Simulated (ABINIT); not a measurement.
# Quasiparticle gap of TlBr (Pm-3m) in ABINIT, part 2 of 3

Aim: the G0W0 gap of TlBr (Pm-3m) on PBE, step by step.

ABINIT 10.8.3; PBE and many-body steps on it, plane waves. Known limits of the many-body steps: not at the basis limit; no spin-orbit coupling; coarse k mesh.

So far. Step 2 (Ground state): The gap is direct, at (0.500, 0.000, 0.000).

## 3. Bands along the symmetry lines

Level of this step: DFT, PBE, plane waves, norm-conserving pseudopotentials (ABINIT).

Levels along a band path, at the cheap level, show where the edges lie and whether the meshes to come will hold them.

Contents of run.abi:

```
acell 3*1.0 Angstrom
rprim 
  3.980000000000 0.000000000000 0.000000000000
  0.000000000000 3.980000000000 0.000000000000
  0.000000000000 0.000000000000 3.980000000000
ntypat 2
znucl 81 35
natom 2
typat 1 2
xred 
  0.000000000000 0.000000000000 0.000000000000
  0.500000000000 0.500000000000 0.500000000000
pp_dirpath "pseudos"
pseudos "Tl.upf, Br.upf"
ecut 34
iscf -2
irdden 1
kptopt 0
nkpt 50
kpt 
  0.00000000 0.00000000 0.00000000
  0.00000000 0.06250000 0.00000000
  0.00000000 0.12500000 0.00000000
  0.00000000 0.18750000 0.00000000
  0.00000000 0.25000000 0.00000000
  0.00000000 0.31250000 0.00000000
  0.00000000 0.37500000 0.00000000
  0.00000000 0.43750000 0.00000000
  0.00000000 0.50000000 0.00000000
  0.06250000 0.50000000 0.00000000
  0.12500000 0.50000000 0.00000000
  0.18750000 0.50000000 0.00000000
  0.25000000 0.50000000 0.00000000
  0.31250000 0.50000000 0.00000000
  0.37500000 0.50000000 0.00000000
  0.43750000 0.50000000 0.00000000
  0.50000000 0.50000000 0.00000000
  0.43750000 0.43750000 0.00000000
  0.37500000 0.37500000 0.00000000
  0.31250000 0.31250000 0.00000000
  0.25000000 0.25000000 0.00000000
  0.18750000 0.18750000 0.00000000
  0.12500000 0.12500000 0.00000000
  0.06250000 0.06250000 0.00000000
  0.00000000 0.00000000 0.00000000
  0.06250000 0.06250000 0.06250000
  0.12500000 0.12500000 0.12500000
  0.18750000 0.18750000 0.18750000
  0.25000000 0.25000000 0.25000000
  0.31250000 0.31250000 0.31250000
  0.37500000 0.37500000 0.37500000
  0.43750000 0.43750000 0.43750000
  0.50000000 0.50000000 0.50000000
  0.43750000 0.50000000 0.43750000
  0.37500000 0.50000000 0.37500000
  0.31250000 0.50000000 0.31250000
  0.25000000 0.50000000 0.25000000
  0.18750000 0.50000000 0.18750000
  0.12500000 0.50000000 0.12500000
  0.06250000 0.50000000 0.06250000
  0.00000000 0.50000000 0.00000000
  0.50000000 0.50000000 0.50000000
  0.50000000 0.50000000 0.43750000
  0.50000000 0.50000000 0.37500000
  0.50000000 0.50000000 0.31250000
  0.50000000 0.50000000 0.25000000
  0.50000000 0.50000000 0.18750000
  0.50000000 0.50000000 0.12500000
  0.50000000 0.50000000 0.06250000
  0.50000000 0.50000000 0.00000000
istwfk *1
nband 26
nbdbuf 2
tolwfr 1e-08
nstep 40
prtwf 0
prtvol 0
indata_prefix "in"
outdata_prefix "out"
tmpdata_prefix "tmp"
```

Launch:

```console
$ OMP_NUM_THREADS=1 mpirun -n 4 abinit run.abi > log
```

Numbers of over 12 decimals in the logs are rounded to 6 here.

The log of the run:

```text
.Version 10.8.3 of ABINIT. v10.8.2 released Aug 2026.

 Symmetries : space group Pm -3 m (#221); Bravais cP (primitive cubic)
[... echo of the input left out ...]
== DATASET  1 ==================================================================
-   mpi_nproc: 4, omp_nthreads: 1 (-1 if OMP is not activated)

--- !DatasetInfo
iteration_state: {dtset: 1, }
dimensions: {natom: 2, nkpt: 50, mband: 26, nsppol: 1, nspinor: 1, nspden: 1, mpw: 4068, }
cutoff_energies: {ecut:  34.0, pawecutdg:  -1.0, }
electrons: {nelect:   3.80000000E+01, charge:   0.00000000E+00, occopt:   1.00000000E+00, tsmear:   1.00000000E-02, }

 Real(R)+Recip(G) space primitive vectors, cartesian coordinates (Bohr,Bohr^-1):
 R(1)=  7.5211100  0.0000000  0.0000000  G(1)=  0.1329591  0.0000000  0.0000000
 R(2)=  0.0000000  7.5211100  0.0000000  G(2)=  0.0000000  0.1329591  0.0000000
 R(3)=  0.0000000  0.0000000  7.5211100  G(3)=  0.0000000  0.0000000  0.1329591
 Unit cell volume ucvol=  4.2544735E+02 bohr^3
 Angles (23,13,12)=  9.00000000E+01  9.00000000E+01  9.00000000E+01 degrees

 getcut: wavevector=  0.0000  0.0000  0.0000  ngfft=  40  40  40
         ecut(hartree)=     34.000   => boxcut(ratio)=   2.02616

--- Pseudopotential description ------------------------------------------------
- Tl Generated using ONCVPSP code by D. R. Hamann
- 81.00000  21.00000  220201                  znucl, zion, pspdat
12 -101130 3 -1 2026                          pspcod,pspxc,lmax,lloc,mmax
     nproj     2     2     2     1
  pspatm : epsatm=   25.91746799
         --- l  ekb(1:nproj) -->
             0   15.652818    1.765788
             1    7.550351    1.235040
             2    3.870454    0.539641
             3    7.670230
 pspatm: atomic psp has been read  and splines computed

- Br Generated using ONCVPSP code by D. R. Hamann
- 35.00000  17.00000  171031                  znucl, zion, pspdat
12 -101130 2 -1 1098                          pspcod,pspxc,lmax,lloc,mmax
     nproj     2     2     2     0
  pspatm : epsatm=   32.00824270
         --- l  ekb(1:nproj) -->
[...]
pspatm: atomic psp has been read  and splines computed

--------------------------------------------------------------------------------

================================================================================
 prteigrs : about to open file out_EIG
 Non-SCF case, kpt    1 (  0.00000  0.00000  0.00000), residuals and eigenvalues=
  5.05E-09  2.85E-09  3.17E-09  7.59E-09  2.13E-09  4.49E-09  7.16E-09  1.18E-09
  4.45E-09  5.03E-09  1.44E-09  5.18E-09  4.48E-09  7.27E-09  4.97E-09  3.92E-09
  2.69E-09  4.78E-09  9.86E-09  4.32E-09  8.67E-09  3.03E-09  7.12E-09  6.64E-09
  1.83E-06  5.19E-07
 -4.4699E+00 -2.4528E+00 -2.4528E+00 -2.4528E+00 -2.0452E+00 -2.0452E+00
 -2.0452E+00 -2.0452E+00 -2.0452E+00 -3.6422E-01 -2.3094E-01 -2.3094E-01
 -2.2448E-01 -2.2448E-01 -2.2448E-01 -3.0160E-02  9.2786E-02  9.2786E-02
[...]
5.5074E-01  6.3585E-01
 Non-SCF case, kpt    2 (  0.00000  0.06250  0.00000), residuals and eigenvalues=
[...]
Non-SCF case, kpt    3 (  0.00000  0.12500  0.00000), residuals and eigenvalues=
[...]
Non-SCF case, kpt   49 (  0.50000  0.50000  0.06250), residuals and eigenvalues=
[...]
Non-SCF case, kpt   50 (  0.50000  0.50000  0.00000), residuals and eigenvalues=
[...]
-2.2607E-01 -2.2462E-01 -2.2258E-01  2.9607E-03  3.3068E-02  3.3068E-02
  1.1421E-01  3.1966E-01  3.1966E-01  4.1216E-01  4.2356E-01  5.2094E-01
[...]
--- !ResultsGS
iteration_state: {dtset: 1, }
comment   : Summary of ground state results
lattice_vectors:
- [  7.5211100,   0.0000000,   0.0000000, ]
- [  0.0000000,   7.5211100,   0.0000000, ]
- [  0.0000000,   0.0000000,   7.5211100, ]
lattice_lengths: [   7.52111,    7.52111,    7.52111, ]
lattice_angles: [ 90.000,  90.000,  90.000, ] # degrees, (23, 13, 12)
lattice_volume:   4.2544735E+02
convergence: {deltae:  0.000E+00, res2:  0.000E+00, residm:  9.991E-09, diffor:  0.000E+00, }
etotal    :  -3.26493467E+02
entropy   :   0.00000000E+00
fermie    :   1.40602578E-01
cartesian_stress_tensor: null
pressure_GPa: null
xred      :
- [  0.0000E+00,   0.0000E+00,   0.0000E+00, Tl]
- [  5.0000E-01,   5.0000E-01,   5.0000E-01, Br]
cartesian_forces: null
force_length_stats: {min: null, max: null, mean: null, }

 Integrated electronic density in atomic spheres:
 ------------------------------------------------
 Atom  Sphere_radius  Integrated_density
[...]
================================================================================

 ----iterations are completed or convergence reached----

 Mean square residual over all n,k,spin=   52.140E-10; max=  99.907E-10
 reduced coordinates (array xred) for    2 atoms
       0.000000000000      0.000000000000      0.000000000000
       0.500000000000      0.500000000000      0.500000000000

 cartesian coordinates (angstrom) at end:
    1      0.000000     0.000000     0.000000
    2      1.990000     1.990000     1.990000
 length scales=  1.889726125908  1.889726125908  1.889726125908 bohr
              =  1.000000000000  1.000000000000  1.000000000000 angstroms
 prteigrs : about to open file out_EIG
 Eigenvalues (hartree) for nkpt=  50  k points:
 kpt#   1, nband= 26, wtk=  1.00000, kpt=  0.0000  0.0000  0.0000 (reduced coord)
[...]
kpt#   2, nband= 26, wtk=  1.00000, kpt=  0.0000  0.0625  0.0000 (reduced coord)
[...]
kpt#   3, nband= 26, wtk=  1.00000, kpt=  0.0000  0.1250  0.0000 (reduced coord)
[...]
kpt#  49, nband= 26, wtk=  1.00000, kpt=  0.5000  0.5000  0.0625 (reduced coord)
[...]
0.53178    0.54035
 kpt#  50, nband= 26, wtk=  1.00000, kpt=  0.5000  0.5000  0.0000 (reduced coord)
[...]
-2.04516   -0.35139   -0.22828   -0.22607   -0.22607   -0.22462   -0.22258    0.00296
   0.03307    0.03307    0.11421    0.31966    0.31966    0.41216    0.42356    0.52094
   0.52729    0.52729

== END DATASET(S) ==============================================================
================================================================================

 -outvars: echo values of variables after computation  --------
            nband          26
             nkpt          50
          spgroup         221
 [... the other variables as echoed above ...]

 Calculation completed.
```

Run time: 24 s. Hardware: 4 MPI ranks of Intel Xeon Platinum 8488C (Sapphire Rapids), shared host; peak memory 0.36 GiB.

This step gave:

```
gap                        : 1.863 eV
k of the valence top       : 0, 0.5, 0
k of the conduction bottom : 0, 0.5, 0
least direct gap           : 1.863 eV
```

The gap is 1.863 eV, as in the run before at this level.

The electronic bands at the labelled points (eV, zero at the top of the highest filled band):

| point | band 16 | band 17 | band 18 | band 19 | band 20 | band 21 | band 22 | band 23 |
| --- | --- | --- | --- | --- | --- | --- | --- | --- |
| Γ | -4.65 | -1.30 | -1.30 | -1.30 | 7.02 | 7.02 | 7.23 | 7.23 |
| halfway | -5.10 | -1.07 | -1.07 | -0.92 | 4.08 | 6.49 | 6.49 | 7.40 |
| X | -5.53 | -0.80 | -0.80 | 0.00 | 1.86 | 5.77 | 5.77 | 8.02 |
| halfway | -4.99 | -2.10 | -1.12 | -0.76 | 3.40 | 5.11 | 6.39 | 8.68 |
| M | -3.75 | -2.93 | -2.93 | -0.72 | 4.87 | 4.87 | 7.39 | 7.70 |
| halfway | -4.98 | -2.18 | -0.92 | -0.37 | 3.63 | 5.45 | 6.50 | 8.65 |
| Γ | -4.65 | -1.30 | -1.30 | -1.30 | 7.02 | 7.02 | 7.23 | 7.23 |
| halfway | -4.73 | -1.84 | -1.84 | -0.57 | 4.45 | 4.45 | 4.91 | 9.99 |
| R | -2.75 | -1.92 | -1.92 | -1.92 | 2.15 | 2.15 | 2.15 | 12.81 |
| halfway | -4.47 | -2.07 | -1.43 | -1.39 | 3.49 | 3.64 | 5.83 | 9.76 |
| X | -5.53 | -0.80 | -0.80 | 0.00 | 1.86 | 5.77 | 5.77 | 8.02 |
| jump to R | -2.75 | -1.92 | -1.92 | -1.92 | 2.15 | 2.15 | 2.15 | 12.81 |
| halfway | -3.34 | -2.49 | -2.49 | -1.38 | 3.42 | 3.42 | 4.13 | 9.71 |
| M | -3.75 | -2.93 | -2.93 | -0.72 | 4.87 | 4.87 | 7.39 | 7.70 |

The electronic bands as a text plot (rows in eV, shown from -8.0 to 7.2 only):

```
    6.9 |+++         +  +++   +++++                             +
    6.3 |+  +++    ++      +++ +++ +++               ++++      +
    5.6 | +    ++++         ++++                    +   ++
    5.0 |  +       +++++++++         ++++++           ++      + +
    4.4 |   +        +  ++    +         ++        ++ +       + +
    3.7 |                 ++++            +++    +  +         +
    3.1 |    +     ++                      ++    +++ +++    ++
    2.5 |     +   +                          +  ++      + ++
    1.8 |      +++                            ++         +
    1.2 |
    0.6 |
   -0.1 |      ****         **        **                **
   -0.7 |   ********************     *  **           *****     **
   -1.3 |****     * *     *   ********    *       ******    ***
   -2.0 |          ***      ***       ****************    **
   -2.6 |            ** ****                  ***         * *****
   -3.2 |              *                     *   *         ****
   -3.9 |             ****                 **     **           **
   -4.5 |**          *    *     *****   ***         *
   -5.1 |  ****   ***      *****     ***             ***
   -5.8 |      ***                                      **
   -6.4 |
   -7.0 |
   -7.7 |
         Γ      X      M          Γ            R        X|R     M
```

## 4. Empty states on the mesh, 2×2×2 mesh, 48 bands

The sums over transitions need many empty states on a uniform mesh; this step solves for them.

Contents of run.abi:

```
acell 3*1.0 Angstrom
rprim 
  3.980000000000 0.000000000000 0.000000000000
  0.000000000000 3.980000000000 0.000000000000
  0.000000000000 0.000000000000 3.980000000000
ntypat 2
znucl 81 35
natom 2
typat 1 2
xred 
  0.000000000000 0.000000000000 0.000000000000
  0.500000000000 0.500000000000 0.500000000000
pp_dirpath "pseudos"
pseudos "Tl.upf, Br.upf"
ecut 34
ngkpt 2 2 2
nshiftk 1
shiftk 0 0 0
kptopt 1
chksymbreak 0
iscf -2
irdden 1
istwfk *1
nband 48
nbdbuf 4
tolwfr 1e-09
nstep 60
prtvol 0
indata_prefix "in"
outdata_prefix "out"
tmpdata_prefix "tmp"
```

The log of the run:

```text
.Version 10.8.3 of ABINIT. v10.8.2 released Aug 2026.

 Symmetries : space group Pm -3 m (#221); Bravais cP (primitive cubic)
[... echo of the input left out ...]
== DATASET  1 ==================================================================
-   mpi_nproc: 4, omp_nthreads: 1 (-1 if OMP is not activated)

--- !DatasetInfo
iteration_state: {dtset: 1, }
dimensions: {natom: 2, nkpt: 4, mband: 48, nsppol: 1, nspinor: 1, nspden: 1, mpw: 4068, }
cutoff_energies: {ecut:  34.0, pawecutdg:  -1.0, }
electrons: {nelect:   3.80000000E+01, charge:   0.00000000E+00, occopt:   1.00000000E+00, tsmear:   1.00000000E-02, }

 Real(R)+Recip(G) space primitive vectors, cartesian coordinates (Bohr,Bohr^-1):
 R(1)=  7.5211100  0.0000000  0.0000000  G(1)=  0.1329591  0.0000000  0.0000000
 R(2)=  0.0000000  7.5211100  0.0000000  G(2)=  0.0000000  0.1329591  0.0000000
 R(3)=  0.0000000  0.0000000  7.5211100  G(3)=  0.0000000  0.0000000  0.1329591
 Unit cell volume ucvol=  4.2544735E+02 bohr^3
 Angles (23,13,12)=  9.00000000E+01  9.00000000E+01  9.00000000E+01 degrees

 getcut: wavevector=  0.0000  0.0000  0.0000  ngfft=  40  40  40
         ecut(hartree)=     34.000   => boxcut(ratio)=   2.02616

--- Pseudopotential description ------------------------------------------------
- Tl Generated using ONCVPSP code by D. R. Hamann
- 81.00000  21.00000  220201                  znucl, zion, pspdat
12 -101130 3 -1 2026                          pspcod,pspxc,lmax,lloc,mmax
     nproj     2     2     2     1
  pspatm : epsatm=   25.91746799
         --- l  ekb(1:nproj) -->
             0   15.652818    1.765788
             1    7.550351    1.235040
             2    3.870454    0.539641
             3    7.670230
 pspatm: atomic psp has been read  and splines computed

- Br Generated using ONCVPSP code by D. R. Hamann
- 35.00000  17.00000  171031                  znucl, zion, pspdat
12 -101130 2 -1 1098                          pspcod,pspxc,lmax,lloc,mmax
     nproj     2     2     2     0
  pspatm : epsatm=   32.00824270
         --- l  ekb(1:nproj) -->
[...]
pspatm: atomic psp has been read  and splines computed

--------------------------------------------------------------------------------

================================================================================
 prteigrs : about to open file out_EIG
 Non-SCF case, kpt    1 (  0.00000  0.00000  0.00000), residuals and eigenvalues=
  2.96E-10  2.66E-10  4.33E-10  5.79E-10  3.18E-10  2.18E-10  2.87E-10  3.94E-10
  6.93E-10  3.83E-10  2.12E-10  7.92E-10  1.16E-10  3.07E-10  7.69E-10  2.95E-10
  2.29E-10  8.20E-10  8.70E-10  1.19E-10  3.08E-10  1.26E-10  2.10E-10  6.08E-10
[...]
-4.4699E+00 -2.4528E+00 -2.4528E+00 -2.4528E+00 -2.0452E+00 -2.0452E+00
 -2.0452E+00 -2.0452E+00 -2.0452E+00 -3.6422E-01 -2.3094E-01 -2.3094E-01
 -2.2448E-01 -2.2448E-01 -2.2448E-01 -3.0160E-02  9.2786E-02  9.2786E-02
[...]
9.1404E-01  1.0191E+00  1.0191E+00  1.0191E+00  1.0844E+00  1.2168E+00
  1.2168E+00  1.2520E+00  1.2520E+00  1.2520E+00  1.3843E+00  1.3843E+00
 prteigrs : prtvol=0 or 1, do not print more k-points.

--- !ResultsGS
iteration_state: {dtset: 1, }
comment   : Summary of ground state results
lattice_vectors:
- [  7.5211100,   0.0000000,   0.0000000, ]
- [  0.0000000,   7.5211100,   0.0000000, ]
- [  0.0000000,   0.0000000,   7.5211100, ]
lattice_lengths: [   7.52111,    7.52111,    7.52111, ]
lattice_angles: [ 90.000,  90.000,  90.000, ] # degrees, (23, 13, 12)
lattice_volume:   4.2544735E+02
convergence: {deltae:  0.000E+00, res2:  0.000E+00, residm:  9.986E-10, diffor:  0.000E+00, }
etotal    :  -3.26493467E+02
entropy   :   0.00000000E+00
fermie    :   1.40602578E-01
cartesian_stress_tensor: null
pressure_GPa: null
xred      :
- [  0.0000E+00,   0.0000E+00,   0.0000E+00, Tl]
- [  5.0000E-01,   5.0000E-01,   5.0000E-01, Br]
cartesian_forces: null
force_length_stats: {min: null, max: null, mean: null, }

 Integrated electronic density in atomic spheres:
 ------------------------------------------------
 Atom  Sphere_radius  Integrated_density
[...]
================================================================================

 ----iterations are completed or convergence reached----

 Mean square residual over all n,k,spin=   46.508E-11; max=  99.857E-11
 reduced coordinates (array xred) for    2 atoms
       0.000000000000      0.000000000000      0.000000000000
       0.500000000000      0.500000000000      0.500000000000

 cartesian coordinates (angstrom) at end:
    1      0.000000     0.000000     0.000000
    2      1.990000     1.990000     1.990000
 length scales=  1.889726125908  1.889726125908  1.889726125908 bohr
              =  1.000000000000  1.000000000000  1.000000000000 angstroms
 prteigrs : about to open file out_EIG
 Eigenvalues (hartree) for nkpt=   4  k points:
 kpt#   1, nband= 48, wtk=  0.12500, kpt=  0.0000  0.0000  0.0000 (reduced coord)
[...]
0.72642    0.89182    0.89182    0.89182    0.91404    1.01909    1.01909    1.01909
   1.08437    1.21678    1.21678    1.25198    1.25198    1.25198    1.38425    1.38435
 prteigrs : prtvol=0 or 1, do not print more k-points.

== END DATASET(S) ==============================================================
================================================================================

 -outvars: echo values of variables after computation  --------
            nband          48
             nkpt           4
          spgroup         221
 [... the other variables as echoed above ...]

 Calculation completed.
```

The job ended after 7.6 s (4 MPI ranks; peak memory 0.3 GiB; 29 s of CPU time).

This step gave:

```
gap                                                           : 1.863 eV
k of the valence top                                          : 0.5, 0, 0
k of the conduction bottom                                    : 0.5, 0, 0
least direct gap                                              : 1.863 eV
k points computed                                             : 4
lowest point of the top converged band, above the valence top : 24.27 eV
```

On this mesh the gap is 1.863 eV.

(Part 2 of 3 ends here.)

[Paths, hosts, dates, memory and timing lines, banners, echoed tables and standing remarks are left out of the program output.]

[Logs are printed without paths, hosts, clocks, repeated set-up lines and the standing remarks that a program may print on its own settings, such as how far it seeks lower states.]

[Runs of the session that timed out or met a known fault of the program may be left out.]

[Hosts, paths, dates, database ids (printed as entryN), source tags and the programs' standing remarks are cut or masked in the printed files.]

[G0W0 gaps are taken among the corrected bands and points alone; a level outside them can change the order at an edge.]

[Where the unnamed code stands beside ABINIT at settings called matched, ABINIT's density can come from a denser mesh and the files from another edition; pairs whose starting gaps differed by over 0.03 eV were left out, so agreement reads better than it is.]
